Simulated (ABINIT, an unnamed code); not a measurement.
# CsI (Pm-3m): zone-centre phonons, part 3 of 3

Aim: the zone-centre modes of CsI (Pm-3m).

ABINIT 10.8.3; DFT LDA, scalar-relativistic, plane waves, PseudoDojo norm-conserving pseudopotentials.

So far, mean static dielectric tensor (ions relaxed, fixed cell): step 6 (zone-centre analysis) 6.99.

## (8) Cross-check with the unnamed code

The same cell goes through another code at the same cutoff. The files are of one family, but the unnamed code's library holds files of its own making for some heavy elements, so those for I may differ. Its k mesh is centred on Γ.

This step: DFT LDA, scalar-relativistic, plane waves, norm-conserving pseudopotentials of its library (PseudoDojo's, some remade) (unnamed code).

input.yaml reads:

```yaml
crystal:
  lattice:
    - [4.4005882788, 0.0, 0.0]
    - [0.0, 4.4005882788, 0.0]
    - [0.0, 0.0, 4.4005882788]
  atoms:
    - { symbol: Cs, position: [0.0, 0.0, 0.0] }
    - { symbol: I, position: [0.5, 0.5, 0.5] }
kpoints:
  mp_grid: { grid: [6, 6, 6] }
hamiltonian:
  xc: lda
  pseudopotentials: { kind: nc, accuracy: standard }
scf:
  occupations: { method: fixed }
output:
  eigenvalues: true
basis:
  ecutwfc: 843.553
phonons:
  method: dfpt
  dielectric: true
  rigid_motions: translations
```

On the command line:

```sh
> dft run input.yaml --threads 2 --pin off --max-ram 4096MiB --backend cpu --events-out ev --progress --plain --runs-dir out
```

The program printed:

```text
Warning: basis.ecutwfc = 843.553 eV is below the records' recommended 952.398519 eV, and the density's cutoff is lower with it unless basis.ecutrho_ratio is high enough to keep the records' density cutoff: compare with a run at a higher cutoff
Engine: dft, aarch64-unknown-linux-gnu
Pseudopotentials: kind: nc
Pseudopotential: Cs, nc, valence charge 9, recommended cutoff 653.07327 eV (normal), Cs.nc.paw (PseudoDojo's, or run here from an input of PseudoDojo's; its table is named by hamiltonian.pseudopotentials.accuracy)
Pseudopotential: I, nc, valence charge 7, recommended cutoff 952.398519 eV (normal), I.nc.paw (PseudoDojo's, or run here from an input of PseudoDojo's; its table is named by hamiltonian.pseudopotentials.accuracy)
Functional definition: SPW92
  exchange = slater_x
  correlation = pw_c
Crystal: 2 atoms, lattice volume = 85.218 Å³
Basis set: ecut = 843.553 eV, 4729 PW (Γ), exchange–correlation on 90×90×90 points (8 copies of the dense FFT grid, shifted against one another)
Bands: 12, of which v1, the nominal top of the filled ones, is band 8 counted from 1 (7 counted from 0)
Symmetry: 48 space group operations
k-points: 40 of 216 (irreducible under 8 space group operations, time reversal used)
Non-local potential: Cs, projectors of the file, l = 0: 2, l = 1: 2, l = 2: 2, l = 3: 2
Non-local potential: I, projectors of the file, l = 0: 2, l = 1: 2, l = 2: 2, l = 3: 2
Initial density: superposition of atomic densities (chi_scale 0.1, normalization cell, long waves kept (reshape's long-wave potential 0.00 eV rms))
Initial wavefunctions: pseudopotential atomic-orbital guess
Functional: x = slater, c = lda
SCF iter   1: F=—  HF=-995.495837 eV  |F-HF|=—  |Δ(HF+E_count)|=         —  Δρ=1.96e-2  dr2=8.47e-1  ethr=3.10e-3  ⟨swp⟩=6.2  Hψ=2921  notcnv=0  defer=36
preconditioner: auto → Resta (q_TF=auto, 2.065 Å⁻¹)  ε∞=3.0  [insulator: Δε(μ)=2.880 eV  Ē_g=10.732 eV  n_scr=18 (ndim 8)  ℏωp=15.1 eV  f_vac=0.000  ε∞_Penn≈3.0]
SCF iter   2: F=—  HF=-995.193864 eV  |F-HF|=—  |Δ(HF+E_count)|=   3.02e-1  Δρ=7.27e-3  dr2=1.34e-1  ethr=3.10e-3  ⟨swp⟩=3.4  Hψ=1085  notcnv=0  defer=68
SCF iter   3: F=—  HF=-995.136617 eV  |F-HF|=—  |Δ(HF+E_count)|=   5.72e-2  Δρ=1.91e-3  dr2=4.57e-3  ethr=8.39e-4  ⟨swp⟩=3.1  Hψ=916  notcnv=0  defer=76
SCF iter   4: F=—  HF=-995.136032 eV  |F-HF|=—  |Δ(HF+E_count)|=   5.85e-4  Δρ=2.50e-4  dr2=6.54e-5  ethr=2.86e-5  ⟨swp⟩=3.4  Hψ=1192  notcnv=0  defer=78
SCF iter   5: F=—  HF=-995.136039 eV  |F-HF|=—  |Δ(HF+E_count)|=   7.69e-6  Δρ=2.76e-5  dr2=6.73e-7  ethr=4.09e-7  ⟨swp⟩=2.5  Hψ=763  notcnv=0  defer=76
SCF iter   6: F=—  HF=-995.136027 eV  |F-HF|=—  |Δ(HF+E_count)|=   1.23e-5  Δρ=3.44e-6  dr2=8.52e-9  ethr=4.21e-9  ⟨swp⟩=2.8  Hψ=897  notcnv=0  defer=73
SCF iter   7: F=—  HF=-995.136027 eV  |F-HF|=—  |Δ(HF+E_count)|=   2.66e-9  Δρ=4.82e-7  dr2=1.86e-10  ethr=5.33e-11  ⟨swp⟩=2.6  Hψ=885  notcnv=0  defer=73
SCF iter   8: F=-995.136027 eV  HF=-995.136027 eV  |F-HF|=3.41e-13  |Δ(HF+E_count)|=  7.81e-11  Δρ=4.40e-8  dr2=1.44e-12  ethr=1.00e-12  ⟨swp⟩=13.8  Hψ=4607  notcnv=0
SCF 1 converged in 8 iterations: F = -995.136027 eV  dr2 = 1.44e-12
DFPT response loops at Γ: preconditioner auto → none (the input reference at scf.mixing.eps_inf says where Resta's filter doesn't serve); β = 0.50; Broyden in place of MSR1
── the response to a field inside a basis, on 6×6×6 k-points: an SCF that follows is theirs, and a resumed run solves both again ──
Bands: 9, of which v1, the nominal top of the filled ones, is band 8 counted from 1 (7 counted from 0)
k-points: 10 of 216
Initial density: handed on by an earlier stage of this run
Initial wavefunctions: pseudopotential atomic-orbital guess (no wavefunctions were taken with the density)
Eigensolver: Dense (10 Hₖ)
SCF iter   1: F=—  HF=-995.135067 eV  |F-HF|=—  |Δ(HF+E_count)|=         —  Δρ=7.97e-5  dr2=8.77e-7  ethr=1.00e-1
preconditioner: auto → Resta (q_TF=auto, 2.065 Å⁻¹)  ε∞=3.3  [insulator: Δε(μ)=4.312 eV  Ē_g=9.894 eV  n_scr=18 (ndim 8)  ℏωp=15.1 eV  f_vac=0.000  ε∞_Penn≈3.3]
SCF iter   2: F=—  HF=-995.135067 eV  |F-HF|=—  |Δ(HF+E_count)|=   4.37e-7  Δρ=4.16e-5  dr2=2.56e-7  ethr=5.48e-9
SCF iter   3: F=-995.135067 eV  HF=-995.135067 eV  |F-HF|=2.45e-10  |Δ(HF+E_count)|=   1.61e-7  Δρ=1.06e-6  dr2=7.11e-10  ethr=1.60e-9
SCF 1 converged in 3 iterations: F = -995.135067 eV  dr2 = 7.11e-10
DFPT response loops at Γ: mixed as the last ones told, above
WARN: field response: ε∞ stands inside a basis, on 6×6×6 points; the force constants stand on the 6×6×6 k-mesh, whose period is 13.84 times the interband length at k = (0.0000, 0.0000, 0.0000), direct gap 3.861 eV, under 14: take them and everything formed from them as unconverged, and compare with a denser kpoints.mp_grid
SCF converged after 8 iterations
Free energy (F): -995.136027 eV
Harris-Foulkes:  -995.136027 eV  (|F-HF|=3.41e-13)
Internal energy: -995.136027 eV  (E = F + TS)
E sigma→0 (E₀):  -995.136027 eV
Fermi energy:    3.846640 eV
--- Per-component energies (eV) ---
  E_band       = -47.805363
  E_kinetic    = 227.988617
  E_local      = -403.093144  (includes V_loc(G=0)·N_el)
  E_nonlocal   = 147.442400
  E_hartree    = 97.712692
  E_xc         = -296.393139
  E_vxc        = -215.568610  (∫ρ·V_xc dr)
  E_ewald      = -768.793453
  E_smearing   = -0.000000  (= −TS)
  E_closure    = -0.000000  (closes the sum)
  Σ components = -995.136027   (vs F -995.136027, Δ=0.00e0)
--- Band table (eV; the first three rows and the last of 40) ---
  k-point 0: bands = [... 4 lower, -3.0568, 3.7891, 3.7891, 3.7891, 7.6502, 7.6502, 7.7850, 11.8140]
  k-point 1: bands = [... 4 lower, -3.0314, 3.1842, 3.7272, 3.7272, 7.8305, 8.2451, 8.5972, 11.6894]
  k-point 2: bands = [... 4 lower, -2.9792, 2.3070, 3.5993, 3.5993, 8.3327, 9.6221, 10.0870, 11.1700]
  k-point 39: bands = [... 4 lower, -3.4124, 2.2096, 2.2096, 2.2096, 11.2176, 11.2176, 11.2176, 12.1588]
--- Phonons (Γ-DFPT): 2 representative perturbations + reference, on 40 of 216 k-points (Σ response iterations 6) ---
  k mesh reduced under 8 symmetry operations, with k and −k counted as one. Each operation leaves every solved perturbation unchanged. A smaller set is not considered because the run solves the response to a homogeneous field
  ASR residual: 1.388e-5 → 0.000e0 eV/Å²; symmetrization residual: 1.044e-6 eV/Å²
  ASR residual per site (eV/Å²): 1.13e-5 1.39e-5
  Γ frequencies (cm⁻¹): 0.00 0.00 0.00 68.30 68.30 68.30
  ε∞ (high-frequency dielectric tensor):
        3.711556     0.000000     0.000000
        0.000000     3.711556     0.000000
        0.000000     0.000000     3.711556
  ε⁰ (static dielectric tensor: ions relaxed, cell fixed):
        7.006185     0.000000    -0.000000
        0.000000     7.006185    -0.000000
       -0.000000    -0.000000     7.006185
  ε⁰ − ε∞ (ionic part):
        3.294629     0.000000    -0.000000
        0.000000     3.294629    -0.000000
       -0.000000    -0.000000     3.294629
  softest optical mode at Γ: 68.30 cm⁻¹; the repairs (sum rule, projections) moved no ω² at Γ by more than (0.21 cm⁻¹)²
  Born effective charges Z* (e; rows j = field, columns β = displacement):
    site 0:
         1.31442    0.00000    0.00000
        -0.00000    1.31442    0.00000
        -0.00000    0.00000    1.31442
    site 1:
        -1.31442   -0.00000    0.00000
         0.00000   -1.31442    0.00000
         0.00000    0.00000   -1.31442
  Z* charge neutrality: 5.057e-3 e pre-enforcement
  solved inside a basis spanned on kpoints, on 6×6×6 k-points, its susceptibility summed on 10×10×10: ε∞ is read to err by 1.1e-2, Z* by 1.3e-2 e (field_mesh: kpoints solves on kpoints); Z* is corrected for what the basis lacks
  optical modes at Γ without the LO–TO term, one row a degenerate level:
      ω (cm⁻¹)  modes    IR ((D/Å)²/amu)
         68.30      3             1.8420
  optical modes at Γ + LO–TO along q̂ = [1.0000, 0.0000, 0.0000]:
      ω (cm⁻¹)  modes    IR ((D/Å)²/amu)
         68.30      2             1.2280
         93.83      1             0.6140
  optical modes at Γ + LO–TO along q̂ = [0.0000, 1.0000, 0.0000]:
      ω (cm⁻¹)  modes    IR ((D/Å)²/amu)
         68.30      2             1.2280
         93.83      1             0.6140
  optical modes at Γ + LO–TO along q̂ = [0.0000, 0.0000, 1.0000]:
      ω (cm⁻¹)  modes    IR ((D/Å)²/amu)
         68.30      2             1.2280
         93.83      1             0.6140
```

Elapsed: 31 s, on 2 threads of Arm Neoverse V2, shared host; peak memory 0.84 GiB; 60 s of CPU time.

Numbers from this step:

```yaml
sum_rule_residual_before_enforcement: 1.39e-5 eV/Å²
miss_of_the_charge_sum_rule: 0.005057 e
estimated_error_of_the_dielectric_tensor: 0.01066
estimated_error_of_the_born_charges: 0.01338 e
highest_optical_zone_centre_mode_no_lo_to_term: 68.3 cm⁻¹
lowest_optical_zone_centre_mode: 68.3 cm⁻¹
mean_high_frequency_dielectric_constant: 3.712
largest_born_charge_in_size_third_of_the_trace: 1.314 e
mean_static_dielectric_constant: 7.006
highest_mode_moved_by_the_lo_to_term: 93.83 cm⁻¹
```

Transverse modes. Lines of the infrared spectrum (strongest = 100):

```csv
position (cm⁻¹),label,"IR intensity ((D/Å)²/amu), degenerate modes summed, relative"
68,T1u,100
```

The log warns that the force constants on this k mesh are to be taken as unconverged.

## (9) Side by side: ABINIT PseudoDojo and the unnamed code, library NC

Numbers from this step:

```yaml
root_mean_square_difference: 0.13 cm⁻¹
largest_difference: 0.13 cm⁻¹
```

Frequencies side by side, by row:

```csv
q (reciprocal lattice),mode,ABINIT PseudoDojo (cm⁻¹),"unnamed code, library NC (cm⁻¹)"
0 0 0,1,0,0
0 0 0,2,0,0
0 0 0,3,0,0
0 0 0,4,68.43,68.3
0 0 0,5,68.43,68.3
0 0 0,6,68.43,68.3
```

The two runs side by side. Further quantities:

```csv
quantity,ABINIT PseudoDojo,"unnamed code, library NC"
mean ε∞,3.703,3.712
"largest Born charge in size (e; the first before, the second after the charge sum rule)",1.317,1.314
summed IR intensity ((D/Å)²/amu),1.843,1.842
```

At the zone centre the largest difference (acoustic modes at Γ apart) is 0.2 % of the highest mode.

## (10) Summary of results

| Item | Value |
| --- | --- |
| space group after relaxation | Pm-3m |
| volume per atom | 42.6 Å³ |
| highest optical zone-centre mode (no LO-TO term) | 68.4 cm⁻¹ |
| highest mode moved by the LO-TO term | 94.0 cm⁻¹ |
| mean high-frequency dielectric constant | 3.70 |
| largest Born charge in size (third of the trace) | 1.32 e |
| mean static dielectric constant | 6.99 |
| imaginary optical modes at the zone centre (no q mesh in this session) | none |
| largest difference from the unnamed code, library NC | 0.13 cm⁻¹ |

At the LDA level the optical modes of CsI (Pm-3m) at the zone centre (no LO-TO term) lie at 68 cm⁻¹. Along the directions run, the highest mode that the macroscopic field moves lies at 94 cm⁻¹. Lattice motion raises the mean dielectric constant from 3.703 to 6.986. The Born charge of Cs is 1.317 e against a formal charge of +1, somewhat above it. The Lyddane-Sachs-Teller relation holds: (ωLO/ωTO)² is 1.89 and ε₀/ε∞ is 1.89. ABINIT PseudoDojo and the unnamed code, library NC agree to 0.13 cm⁻¹ (0.2 % of the highest mode compared) on all solved modes but the acoustic ones at Γ, without the LO-TO term. These are harmonic frequencies at zero temperature: anharmonic shifts and linewidths and thermal expansion are left out. Spin-orbit coupling is left out, which can matter for the heavy elements here. The unnamed code warns that the cutoff lies 11 % under the one recommended for these files; agreement at one cutoff is not convergence. The unnamed code's log warns that force constants on this k mesh are to be taken as unconverged.

[Host names and launcher messages were left out of these logs when they were recorded.]

[Logs are printed without paths, hosts, clocks, repeated set-up lines and the standing remarks that a program may print on its own settings, such as how far it seeks lower states.]

[Hosts, paths, dates, database ids (printed as entryN), source tags and the programs' standing remarks are cut or masked in the printed files.]
